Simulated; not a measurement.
# V_O (+2) in a 96-atom cell of SiO2 (P4_2/mnm), part 2 of 2

How does the lattice of SiO2 (P4_2/mnm) respond to V_O at charge +2, and which states lie at the filling edge? The model is a cell of 96 host atoms with 1 O taken out.

Plane-wave PAW DFT, r2SCAN and PBEsol; relaxation and single points of a defect supercell at fixed charge in a uniform background.

So far: Starting point; Relaxing the atoms, r2SCAN.

### Step 3. Single point on the relaxed structure

Level of this step: plane-wave PAW DFT, r2SCAN; single point of a charged defect supercell on the structure relaxed with r2SCAN; PAW set soft_1.

Defect states can disperse in a cell of this size, so the energy is taken again at a 2×2×2 shifted mesh, on the relaxed structure. This run also reports how far each state near the gap is spread.

The sampling is now a 2×2×2 shifted mesh.

Input file qp2.point/input.yaml:

```yaml
crystal:
  checkpoint: "../qp2.relax.run"
  host: checkpoint
total_charge: 2
basis:
  ecutwfc: 500
  xc_grid: 2
hamiltonian:
  xc: r2scan
  pseudopotentials: { kind: paw, paw: { folder: soft_1 } }
kpoints:
  mp_grid: { grid: [2, 2, 2], shift: [0.5, 0.5, 0.5] }
scf:
  occupations: { method: fermi_dirac, width: 0.01 }
  max_iter: 60
output:
  forces: true
  eigenvalues: true
  charged_corrections:
    epsilon: [3.41, 3.41, 3.58]
    static_epsilon: [11.6, 11.6, 9.01]
    defect_position: [0.528052, 0.721948, 0.375]
  eigenstates: { localisation: true }
  populations: true
  band_densities: [{ bands: [v1, v1] }, { bands: [c1, c1] }]
  write_density: true
  write_potential: true
  volumetric_format: npy
checkpoint:
  read: "../qp2.relax.run"
  write: "../qp2.point.run"
  compress: false
  write_wavefunctions: false
  write_every: 100000
```

Started as:

```
dft run input.yaml --threads 8 --pin off --max-ram 22609MiB --backend cpu --events-out ev --progress --plain --runs-dir out
```

Numbers of over 12 decimals in the logs are rounded to 6 here.

Output:

```text
[...]
crystal.checkpoint: the structure is that of <dir>, a `relax` run, at its step 9: its result, under r2scan at a charge of 2 e; 95 atoms read, 0 with a starting moment; crystal.structure_sha256 for this input is
[...]
Crystal: 95 atoms, lattice volume = 747.688 Å³
Basis set: ecut = 500 eV, 18959 PW (Γ), exchange–correlation on 150×150×180 points (8 copies of the dense FFT grid, shifted against one another)
Bands: 347, of which v1, the nominal top of the filled ones, is band 252 counted from 1 (251 counted from 0)
Symmetry: 1 space group operations
[...]
k-points: 4 of 8 (time reversal used)
[...]
SCF iter   5: F=-56401.038695 eV  HF=-56401.038695 eV  |F-HF|=5.22e-8  |Δ(HF+E_count)|=   1.36e-7  Δρ=4.10e-6  dr2=8.59e-8  dr2_τ=1.15e-8  ethr=1.98e-11  ⟨swp⟩=24.2  Hψ=12573  notcnv=0
SCF 1 converged in 5 iterations: F = -56401.038695 eV  dr2 = 8.59e-8
[...]
SCF converged after 5 iterations
Free energy (F): -56401.038695 eV
[...]
Internal energy: -56401.038695 eV  (E = F + TS)
E sigma→0 (E₀):  -56401.038695 eV
Fermi energy:    11.786951 eV
[...]
--- Forces (eV/Å), atoms counted from 1 ---
  atom   1  Si     0.00216369    -0.00040569    -0.00021238
  atom   2  Si    -0.00038307     0.00351106    -0.00140190
  [... 25 atoms left out ...]
  atom  28  Si    -0.00761952     0.00748458    -0.00035176
  [... 1 atom left out ...]
  atom  30  O     -0.02920288    -0.02833312    -0.00657551
  [... 13 atoms left out ...]
  atom  44  O      0.02468176     0.01198042    -0.00824284
  [... 8 atoms left out ...]
  atom  53  O     -0.01129558    -0.02455343     0.00840545
  [... 1 atom left out ...]
  atom  55  O      0.02868855     0.02892967     0.00692988
  [... 18 atoms left out ...]
  atom  74  Si     0.01112454     0.00016786    -0.01134385
  [... 4 atoms left out ...]
  atom  79  O      0.02377482     0.02252585     0.00318001
  atom  80  O      0.01956401    -0.00050968    -0.00306079
  [... 1 atom left out ...]
  atom  82  O     -0.03952802     0.03903705    -0.00047009
  [... 1 atom left out ...]
  atom  84  Si    -0.00009739    -0.01059925     0.01135808
  [... 11 atoms left out ...]
  max |Σ_I F_I| component: 7.18e-3 eV/Å
[...]
F Makov-Payne    = n/a  (the rows are of the electrons' constant alone; dft place-levels tells what screens the charge)
[...]
--- Band table (eV) ---
[...]
[... further k-points left out ...]
--- Löwdin populations: 95 sites ---
  site symbol       q [e]
     0     Si      2.3177
     1     Si      2.3173
  [... 25 atoms left out ...]
    27     Si      2.3181
  [... 1 atom left out ...]
    29      O      6.7146
  [... 13 atoms left out ...]
    43      O      6.7146
  [... 8 atoms left out ...]
    52      O      6.7145
  [... 1 atom left out ...]
    54      O      6.7146
  [... 18 atoms left out ...]
    73     Si      2.2927
  [... 4 atoms left out ...]
    78      O      6.7230
    79      O      6.7230
  [... 1 atom left out ...]
    81      O      6.7155
  [... 1 atom left out ...]
    83     Si      2.2927
  [... 11 atoms left out ...]
  spilling = 0.011892 (of n_electrons = 504.000000)
--- Band densities, each state counted as filled ---
  window                                       electrons  max residual (eV)  cut levels
  bands: [v1, v1]                               2.000000             2.7e-9           0
  bands: [c1, c1]                               2.000000             5.0e-4           0
```

Elapsed: 78 s, on 8 threads of Arm Neoverse V2, shared host; peak memory 6 GiB.

Reading the cycles: dr2 is the Hartree energy of the density residual (eV), the measure of convergence; HF is the Harris–Foulkes estimate of the energy, which meets the free energy F at convergence.

Under r2SCAN at a 2×2×2 shifted mesh the largest force component on this structure is 0.04 eV/Å.

States next to the filling edge at the first k-point, on the run's own zero (eigenstates.tsv). The participation number counts the atoms that a state is spread over, of 95; bands count from 0.

```
spin  band  energy (eV)  occupation  participation  largest share on  share
both   246        8.929        2.00           50.4               O12   0.04
both   247        9.003        2.00           35.4               O77   0.06
both   248        9.101        2.00           41.9               O42   0.05
both   249        9.150        2.00           49.5               O89   0.04
both   250        9.278        2.00           55.6               O72   0.03
both   251        9.820        2.00           58.7               O92   0.02
both   252       13.754        0.00           11.7              Si74   0.15
both   253       16.500        0.00            7.6              Si74   0.24
both   254       16.965        0.00           17.8              Si28   0.18
both   255       17.050        0.00           44.8              Si28   0.09
both   256       17.816        0.00           21.0              Si52   0.18
```

Under r2SCAN at the first k-point of a 2×2×2 shifted mesh, the highest filled state is spread over 59 of 95 atoms, and the lowest empty one, 3.93 eV above it, is spread over 12 of 95 atoms.

Löwdin populations of the atoms near the centre, and their excess over far atoms of the same element, which can also hold differences between inequivalent host sites (the log counts sites from 0):

```csv
atom,distance from the centre (Å),electrons,excess
Si74,1.96,2.293,-0.033
Si84,1.96,2.293,-0.033
O82,1.99,6.715,-0.010
Si28,2.06,2.318,-0.008
O53,2.45,6.715,-0.011
O55,2.45,6.715,-0.011
O30,2.45,6.715,-0.011
O44,2.45,6.715,-0.011
```

Smooth density of the highest filled band in the ab plane at fractional z = 0.375, through the centre, with atoms of Si and O within 0.45 Å of it.

Ten steps, logarithmic in the rise over the least value, from '0' (0.00 × 1e-2 Å⁻³) to '9' (3.14 × 1e-2 Å⁻³), each cell a mean:
```
9841134200135676203564200357
8752000000001476300121000015
4431011110000233210111000002
1100134420000111112454200000
4431036741110000012587300002
7863025775310000001367741014
9973102576310000000026852036
7731000134210000000003442025
4420022101111100001321111002
0100146520123210123663001221
2002479851146610136874102566
5302589841157854114653102588
9730356420034687401221001346
7631012100000265310000000015
3321122100000022211222100002
0001356520000000002465200000
3320369832100134202587321001
6752158886302478630367863013
8863012797413799741026863025
7631000455302587421002442014
3310001012100243100121011101
1000024310011000001465201343
3001367630134420024798512577
5310377520147742025898412699
```
Columns run along a (9.9 Å), rows up along b (9.9 Å). Atoms in or near the plane, at fractional coordinates: Si at (0.37, 0.38), O at (0.25, 0.25), O at (0.00, 0.00), O at (0.03, 0.22), O at (0.22, 0.03), Si at (0.35, 0.90), O at (0.26, 0.75), O at (0.00, 0.50), O at (0.03, 0.72), O at (0.22, 0.53), Si at (0.89, 0.36), O at (0.75, 0.25), O at (0.50, 0.99), O at (0.53, 0.22) and more.

Smooth density of the lowest empty band in the ab plane at fractional z = 0.375, through the centre, with atoms of Si and O within 0.45 Å of it.

Values in Å⁻³, 13 rows by 16 columns, each cell a mean:
```
0.00 0.00 0.00 0.00 0.00 0.00 0.00 0.04 0.05 0.00 0.00 0.00 0.00 0.00 0.00 0.00
0.00 0.00 0.00 0.00 0.00 0.01 0.06 0.05 0.02 0.00 0.00 0.00 0.00 0.00 0.00 0.00
0.00 0.00 0.00 0.01 0.03 0.02 0.10 0.16 0.12 0.06 0.02 0.03 0.02 0.01 0.00 0.00
0.01 0.00 0.00 0.01 0.03 0.03 0.03 0.12 0.17 0.14 0.06 0.01 0.01 0.00 0.00 0.00
0.00 0.00 0.00 0.00 0.00 0.00 0.01 0.05 0.12 0.09 0.03 0.02 0.00 0.00 0.00 0.00
0.00 0.00 0.00 0.00 0.00 0.00 0.00 0.02 0.02 0.01 0.15 0.15 0.01 0.00 0.00 0.00
0.00 0.00 0.00 0.00 0.00 0.00 0.00 0.03 0.02 0.00 0.00 0.04 0.06 0.02 0.00 0.01
0.00 0.00 0.00 0.00 0.00 0.00 0.00 0.01 0.00 0.00 0.00 0.01 0.03 0.04 0.01 0.00
0.00 0.00 0.00 0.00 0.00 0.00 0.00 0.00 0.00 0.00 0.00 0.00 0.01 0.00 0.00 0.00
0.00 0.00 0.00 0.00 0.00 0.00 0.00 0.00 0.01 0.00 0.00 0.00 0.01 0.00 0.00 0.00
0.00 0.00 0.00 0.00 0.00 0.00 0.00 0.00 0.01 0.00 0.00 0.00 0.00 0.00 0.00 0.00
0.00 0.00 0.00 0.00 0.00 0.00 0.00 0.00 0.00 0.00 0.00 0.00 0.00 0.00 0.00 0.00
0.00 0.00 0.00 0.00 0.00 0.00 0.00 0.02 0.01 0.00 0.00 0.00 0.00 0.00 0.00 0.00
```
Columns run along a (9.9 Å), rows up along b (9.9 Å). Atoms in or near the plane, at fractional coordinates: Si at (0.37, 0.38), O at (0.25, 0.25), O at (0.00, 0.00), O at (0.03, 0.22), O at (0.22, 0.03), Si at (0.35, 0.90), O at (0.26, 0.75), O at (0.00, 0.50), O at (0.03, 0.72), O at (0.22, 0.53), Si at (0.89, 0.36), O at (0.75, 0.25), O at (0.50, 0.99), O at (0.53, 0.22) and more.

Valence density in the ab plane at fractional z = 0.375, through the centre, with atoms of Si and O within 0.45 Å of it. It is the smooth field of the valence electrons, not physical close to the nuclei.

Values in e/Å³, 13 rows by 16 columns, each cell a mean:
```
2.9 0.4 0.2 1.0 1.1 0.4 0.7 3.4 3.4 0.5 0.2 1.1 1.2 0.4 0.6 2.9
0.4 0.1 0.1 0.3 0.5 0.3 0.2 0.4 0.4 0.2 0.1 0.3 0.5 0.3 0.2 0.4
1.6 0.5 0.2 1.5 3.9 1.4 0.2 0.1 0.0 0.0 0.3 2.3 3.9 1.0 0.3 1.0
6.1 2.5 0.4 0.9 3.2 1.5 0.2 0.0 0.0 0.1 0.2 1.3 3.2 1.0 0.2 1.5
1.3 1.0 0.4 0.5 0.3 0.2 0.1 0.1 0.1 0.2 0.8 0.8 0.3 0.2 0.1 0.3
0.6 0.3 1.3 4.2 1.7 0.2 0.4 1.2 0.7 0.4 3.1 5.5 1.1 0.1 0.3 1.1
3.2 0.4 0.8 3.8 2.6 0.5 0.8 4.5 3.6 0.5 0.8 2.1 0.8 0.2 0.8 4.5
1.1 0.2 0.1 0.3 0.5 0.3 0.3 1.0 1.1 0.3 0.1 0.2 0.2 0.2 0.4 1.2
0.4 0.1 0.2 1.0 1.5 0.5 0.2 0.5 0.4 0.1 0.2 1.1 1.6 0.6 0.2 0.5
4.4 1.5 0.3 2.1 4.9 1.4 0.3 1.6 4.4 1.4 0.3 2.1 4.8 1.4 0.4 1.6
4.1 2.2 0.4 0.5 1.0 0.5 0.1 0.8 4.0 2.1 0.4 0.4 0.9 0.4 0.1 0.8
0.4 0.4 0.9 1.8 0.6 0.1 0.1 0.2 0.4 0.4 0.7 1.5 0.6 0.1 0.1 0.3
2.0 0.4 1.6 6.0 2.7 0.3 0.6 2.5 1.6 0.4 1.4 5.9 3.0 0.3 0.6 3.1
```
Columns run along a (9.9 Å), rows up along b (9.9 Å). Atoms in or near the plane, at fractional coordinates: Si at (0.37, 0.38), O at (0.25, 0.25), O at (0.00, 0.00), O at (0.03, 0.22), O at (0.22, 0.03), Si at (0.35, 0.90), O at (0.26, 0.75), O at (0.00, 0.50), O at (0.03, 0.72), O at (0.22, 0.53), Si at (0.89, 0.36), O at (0.75, 0.25), O at (0.50, 0.99), O at (0.53, 0.22) and more.

### Step 4. Single point on the relaxed structure, PBEsol

PBEsol on the same structure is run to see how far the result rests on the functional, though not on the errors that semilocal functionals share; the sampling changes too, to one point at (¼, ¼, ¼), so differences hold both changes.

The sampling is now one point at (¼, ¼, ¼).

Input file qp2.pbesol/input.yaml:

```yaml
crystal:
  checkpoint: "../qp2.relax.run"
  host: checkpoint
total_charge: 2
basis:
  ecutwfc: 420
  xc_grid: 2
hamiltonian:
  xc: pbesol
  pseudopotentials: { kind: paw, paw: { folder: soft_1 }, xc_functional: pbe }
kpoints:
  mp_grid: { grid: [1, 1, 1], shift: [0.25, 0.25, 0.25] }
scf:
  occupations: { method: fermi_dirac, width: 0.01 }
  max_iter: 60
output:
  forces: true
  eigenvalues: true
  charged_corrections:
    epsilon: [3.41, 3.41, 3.58]
    static_epsilon: [11.6, 11.6, 9.01]
    defect_position: [0.528052, 0.721948, 0.375]
checkpoint:
  write: "../qp2.pbesol.run"
  compress: false
  write_wavefunctions: false
  write_every: 100000
```

Output:

```text
[...]
Crystal: 95 atoms, lattice volume = 747.688 Å³
Basis set: ecut = 420 eV, 14657 PW (Γ), exchange–correlation on 144×144×160 points (8 copies of the dense FFT grid, shifted against one another)
Bands: 347, of which v1, the nominal top of the filled ones, is band 252 counted from 1 (251 counted from 0)
Symmetry: 1 space group operations
[...]
k-points: 1
[...]
SCF iter   1: F=—  HF=-55380.570222 eV  |F-HF|=—  |Δ(HF+E_count)|=         —  Δρ=1.44e-1  dr2=1.27e2  ethr=3.10e-3  ⟨swp⟩=6.0  Hψ=1554  notcnv=0  defer=54
[...]
SCF iter   5: F=—  HF=-55344.452621 eV  |F-HF|=—  |Δ(HF+E_count)|=   7.18e-3  Δρ=1.05e-3  dr2=5.88e-3  ethr=3.60e-6  ⟨swp⟩=3.0  Hψ=516  notcnv=0  defer=36
automatic band count: iteration 5 solves 292 bands in place of 347: the levels show a gap, and the empty bands left out lie too high to hold charge; the band table lists the bands solved (type scf.n_extra_bands for more)
[...]
--- Forces (eV/Å), atoms counted from 1 ---
  atom   1  Si     0.00988496    -0.01119228    -0.03192105
  atom   2  Si    -0.00324849     0.00356082    -0.00284512
  [... 25 atoms left out ...]
  atom  28  Si    -0.17210018     0.17195031    -0.00018839
  [... 1 atom left out ...]
  atom  30  O     -0.10352302    -0.04679286    -0.02468045
  [... 13 atoms left out ...]
  atom  44  O      0.04747827     0.10724514    -0.02280086
  [... 8 atoms left out ...]
  atom  53  O     -0.10644960    -0.04736525     0.02307226
  [... 1 atom left out ...]
  atom  55  O      0.04715687     0.10314974     0.02509115
  [... 18 atoms left out ...]
  atom  74  Si     0.11471461    -0.11743826    -0.12399151
  [... 4 atoms left out ...]
  atom  79  O      0.02418597     0.00550310     0.01379404
  atom  80  O      0.02402346     0.01016192    -0.01177118
  [... 1 atom left out ...]
  atom  82  O     -0.17618288     0.17572908    -0.00056852
  [... 1 atom left out ...]
  atom  84  Si     0.11811308    -0.11481877     0.12493558
  [... 11 atoms left out ...]
  max |Σ_I F_I| component: 2.34e-5 eV/Å
[...]
--- Band table (eV) ---
[...]
[key lines of the parts left out:]
SCF converged after 10 iterations
Free energy (F): -55344.452072 eV
Fermi energy:    11.772301 eV
```

It took 12 s on 8 threads; peak memory 1.7 GiB.

Under PBEsol at one point at (¼, ¼, ¼) the largest force component on this structure is 0.18 eV/Å, so it isn't at rest in these settings. Filled and empty levels lie 3.25 eV apart, against 3.93 eV under r2SCAN at the same k-points.

From the caveats of place-levels on the r2SCAN run of this state at a 2×2×2 shifted mesh, each cut to its opening words:

- charge +2: it parts from the run that its charge is read beside by 2 carriers, of which the mean alone is read, by its potential at epsilon [3.41, 3.41, 3.58], taken for [...]
- charge +2: its alignment with the host at atomic sites is doubtful: the mean over the far sites moves by +0.1214 eV from their farther parts to their nearer, more than [...]

### Step 5. Results

| Quantity | Value |
| --- | --- |
| charge | +2 |
| total moment | none, the run has no spin polarisation |
| energy gained in the first finished relaxation of this state as set up | 6.46 eV, from the randomly displaced start |
| largest displacement from the ideal sites (r2SCAN) | 0.31 Å |
| atoms nearest to the centre (r2SCAN) | Si 1.96, Si 1.96, O 1.99, Si 2.06, O 2.45, O 2.45, O 2.45, O 2.45, O 2.48, O 2.49, O 2.49, O 2.49 Å |
| correction by place-levels, image charge and alignment (r2SCAN) | 0.45 eV |
| highest filled state at the first k-point | spread over 59 of 95 atoms |
| lowest empty state at the first k-point | 3.93 eV above it, spread over 12 of 95 atoms |

**Reading.** At charge +2 the cell relaxes by 6.46 eV from its start (a figure that depends in part on that start) in its first finished relaxation; after the last one (r2SCAN) atoms stand up to 0.31 Å from the ideal sites; at the first k-point the highest filled state is spread over 59 of 95 atoms and the lowest empty one lies 3.93 eV above it. place-levels (r2SCAN) holds charge +2 at 0 μB, and puts (+2/+1) at 1.78 eV above the valence top, with a gap of 6.53 eV. The energy fell by 6.463 eV from the randomly displaced start; against the sites as typed, O82 ends farthest off, by 0.31 Å, once the mean shift is taken out. Against a neutral run at the same places, place-levels reads the difference in charge as narrow (1.09 Å where it is widest against the cell, wide from 1.37 Å); the carrier so read can be that of either run. Keep in mind: r2SCAN makes the gap too small and tends to spread out bound carriers.

[Logs are printed without paths, hosts, clocks, repeated set-up lines and the standing remarks that a program may print on its own settings, such as how far it seeks lower states.]

[Hosts, paths, dates, database ids (printed as entryN), source tags and the programs' standing remarks are cut or masked in the printed files.]

[A defect's name tells the site on which it was built; relaxed atoms can leave that site.]

[For some hosts the program warned that the k-mesh of the response run may be too coarse for force constants and the static dielectric constant; such warnings are not shown here.]
